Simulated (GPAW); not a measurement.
# ZnO (zincite): plasmons and their dispersion

Wanted: the plasmon energy of ZnO (zincite) and how it moves with q.

Main program and level: GPAW 26.7.0; DFT, LDA, plane-wave PAW (GPAW data sets), scalar-relativistic, RPA, finite momentum transfer.

Most raw output is cut from this account.

### 1. Starting point

Symmetry: P6_3mc, No. 186, hexagonal system. Conventional cell: a = 3.249 Å, b = 3.249 Å, c = 5.206 Å, α = 90.00°, β = 90.00°, γ = 120.00°. Zn has 4 O at 1.97 to 1.98 Å nearest. O has 4 Zn at 1.97 to 1.98 Å nearest. Farther neighbours and most contacts between anions are not listed.

As a file:

```cif
data_structure
_symmetry_space_group_name_H-M 'P6_3mc'
_symmetry_Int_Tables_number 186
_cell_length_a 3.2493
_cell_length_b 3.2493
_cell_length_c 5.2057
_cell_angle_alpha 90.000
_cell_angle_beta 90.000
_cell_angle_gamma 120.000
_cell_volume 47.60
loop_
_atom_site_label
_atom_site_type_symbol
_atom_site_symmetry_multiplicity
_atom_site_Wyckoff_symbol
_atom_site_fract_x
_atom_site_fract_y
_atom_site_fract_z
_atom_site_occupancy
Zn1 Zn 2 b 0.66667 0.33333 0.00000 1
O1 O 2 b 0.33333 0.66667 0.87901 1
```

### 2. Ground state

The self-consistent density comes first; it also tells whether there is a gap, which decides the occupations and the need for a Drude term.

This step: DFT, LDA, plane-wave PAW (GPAW data sets), scalar-relativistic, ground state (GPAW 26.7.0).

gs.py reads:

```python
from ase import Atoms
from ase.dft.bandgap import bandgap
from gpaw import GPAW, PW, FermiDirac

atoms = Atoms(['Zn', 'Zn', 'O', 'O'],
              cell=[[3.249307999988, 0.000000000000, 0.000000000000],
                    [-1.624653999994, 2.813983272710, 0.000000000000],
                    [0.000000000000, 0.000000000000, 5.205709000000]],
              scaled_positions=[[0.666666666667, 0.333333333333, 0.000000000000],
                                [0.333333333333, 0.666666666667, 0.500000000000],
                                [0.333333333333, 0.666666666667, 0.879010000000],
                                [0.666666666667, 0.333333333333, 0.379010000000]],
              pbc=[True, True, True])
atoms.calc = GPAW(mode=PW(400), xc='LDA', kpts={'size': (9, 9, 5), 'gamma': True},
                  occupations=FermiDirac(0.05), maxiter=150, txt='gs.txt')
print('energy (eV)', atoms.get_potential_energy())
print('Fermi level (eV)', atoms.calc.get_fermi_level())
print('valence electrons', atoms.calc.get_number_of_electrons())
print('gap (eV)', bandgap(atoms.calc, output=None)[0])
print('direct gap (eV)', bandgap(atoms.calc, direct=True, output=None)[0])
atoms.calc.write('gs.gpw')
```

Run with:

```
OMP_NUM_THREADS=1 python gs.py
```

Wall time 16 s (1 thread of Arm Neoverse V2, shared host); peak memory 0.15 GiB.

This step gave:

- energy: -18.00 eV
- Fermi energy: 3.865 eV
- gap on the k-mesh: 0.5712 eV
- direct gap on the mesh: 0.5712 eV
- electrons: 36

There is a gap, 0.57 eV on this mesh (points off the mesh can give less).

### 3. Bands for the response

At the fixed density, many empty bands are solved on the mesh of the response, since the spectrum sums over them.

This step: DFT, LDA, plane-wave PAW (GPAW data sets), scalar-relativistic, bands at fixed density (GPAW 26.7.0).

nscf.py reads:

```python
from ase.dft.bandgap import bandgap
from gpaw import GPAW, FermiDirac

calc = GPAW('gs.gpw').fixed_density(kpts={'size': (12, 12, 6), 'gamma': True}, nbands=49, convergence={'bands': 43},
                                    occupations=FermiDirac(0.001), txt='nscf.txt')
print('gap (eV)', bandgap(calc, output=None)[0])
print('direct gap (eV)', bandgap(calc, direct=True, output=None)[0])
print('top band over the Fermi level (eV)', min(calc.get_eigenvalues(kpt=k)[42] for k in range(len(calc.get_ibz_k_points()))) - calc.get_fermi_level())
calc.write('full.gpw', mode='all')
```

Run with:

```
OMP_NUM_THREADS=1 python nscf.py
```

The job ended after 90 s (1 thread; peak memory 0.23 GiB).

### 4. Loss at finite momentum

At finite momentum transfer the loss function −Im 1/ε shows plasmons and single-particle transitions.

This step: DFT, LDA, plane-wave PAW (GPAW data sets), scalar-relativistic, RPA, finite momentum transfer (GPAW 26.7.0).

eels.py reads:

```python
import numpy as np
from gpaw.response.df import DielectricFunction

df = DielectricFunction('full.gpw', frequencies={'type': 'nonlinear', 'domega0': 0.03, 'omega2': 8},
                        ecut=30,
                        eta=0.15,
                        nbands=43,
                        txt='df.txt')
for i, q_c in enumerate([[0.0000000000, 0.0000000000, 0.1666666667], [0.0000000000, 0.0000000000, 0.3333333333], [0.0000000000, 0.0000000000, 0.5000000000]]):
    df.get_eels_spectrum(xc='RPA', q_c=np.array(q_c), filename=f'eels_{i}.csv')
```

Run with:

```
OMP_NUM_THREADS=1 python eels.py
```

It took 17 s on 1 thread; peak memory 0.23 GiB.

Read-outs, printed or worked out from the files:

- centre of weight of the strongest loss peak in the window: 20.26 eV

The momentum lies along (0.00, 0.00, 1.00); sum at mesh points, not converged in k. The loss function −Im 1/ε(q,E) by energy loss; read off at these points:

| energy loss (eV) | q = 0.20 Å⁻¹ | q = 0.40 Å⁻¹ | q = 0.60 Å⁻¹ |
| --- | --- | --- | --- |
| 0.0 | 0 | 0 | 0 |
| 1.0 | 0.0138 | 0.00437 | 0.00210 |
| 2.0 | 0.0649 | 0.0386 | 0.0180 |
| 3.0 | 0.0655 | 0.0697 | 0.0473 |
| 4.0 | 0.0948 | 0.0947 | 0.0905 |
| 5.0 | 0.119 | 0.105 | 0.0963 |
| 6.0 | 0.146 | 0.110 | 0.110 |
| 7.0 | 0.190 | 0.150 | 0.122 |
| 8.0 | 0.187 | 0.155 | 0.133 |
| 9.0 | 0.187 | 0.155 | 0.142 |
| 10.0 | 0.185 | 0.252 | 0.266 |
| 11.0 | 0.198 | 0.205 | 0.204 |
| 12.0 | 0.243 | 0.267 | 0.280 |
| 13.0 | 0.258 | 0.292 | 0.308 |
| 14.0 | 0.289 | 0.270 | 0.286 |
| 15.0 | 0.508 | 0.521 | 0.481 |
| 16.0 | 0.696 | 0.682 | 0.644 |
| 17.0 | 0.849 | 0.765 | 0.652 |
| 18.0 | 0.993 | 0.969 | 0.921 |
| 19.0 | 1.42 | 1.34 | 1.20 |
| 19.7 | 1.73 | 1.56 | 1.33 |
| 20.0 | 1.71 | 1.63 | 1.33 |
| 20.2 | 1.72 | 1.60 | 1.43 |
| 21.0 | 1.44 | 1.26 | 1.14 |
| 22.0 | 1.32 | 1.17 | 0.944 |
| 23.0 | 0.914 | 0.980 | 0.941 |
| 24.0 | 0.750 | 0.803 | 0.857 |
| 25.0 | 0.676 | 0.813 | 0.896 |
| 26.0 | 0.740 | 0.793 | 0.843 |
| 27.0 | 0.624 | 0.643 | 0.633 |
| 28.0 | 0.632 | 0.646 | 0.641 |
| 29.0 | 0.567 | 0.600 | 0.633 |

The loss function −Im 1/ε(q,E) (q = 0.20 Å⁻¹) has its highest peak at 19.7 eV.

### 5. Results

- centre of weight of the strongest loss peak in the window (loss at finite momentum, q = 0.20 per Å): 20.3 eV

**Reading.** At q = 0.20 Å⁻¹ the loss function has distinct maxima near 17.9 eV, 19.7 eV, 22.0 eV and 25.7 eV. Loss at finite momentum: the centre of weight of the main loss peak, taken over the points above half height, moves from 20.3 eV at q = 0.20 Å⁻¹ to 21.1 eV at 0.60 Å⁻¹. Heights and fine structure depend on the k-mesh and the broadening typed. The window ends at 30 eV, and stronger loss can lie above it. Excitons are missing, and the LDA gap sets the onset of loss too low as a rule.

[Machine, clock and banner lines and Python warnings are left out of the logs.]

[Logs are printed without paths, hosts, clocks, repeated set-up lines and the standing remarks that a program may print on its own settings, such as how far it seeks lower states.]

[Hosts, paths, dates, database ids (printed as entryN), source tags and the programs' standing remarks are cut or masked in the printed files.]
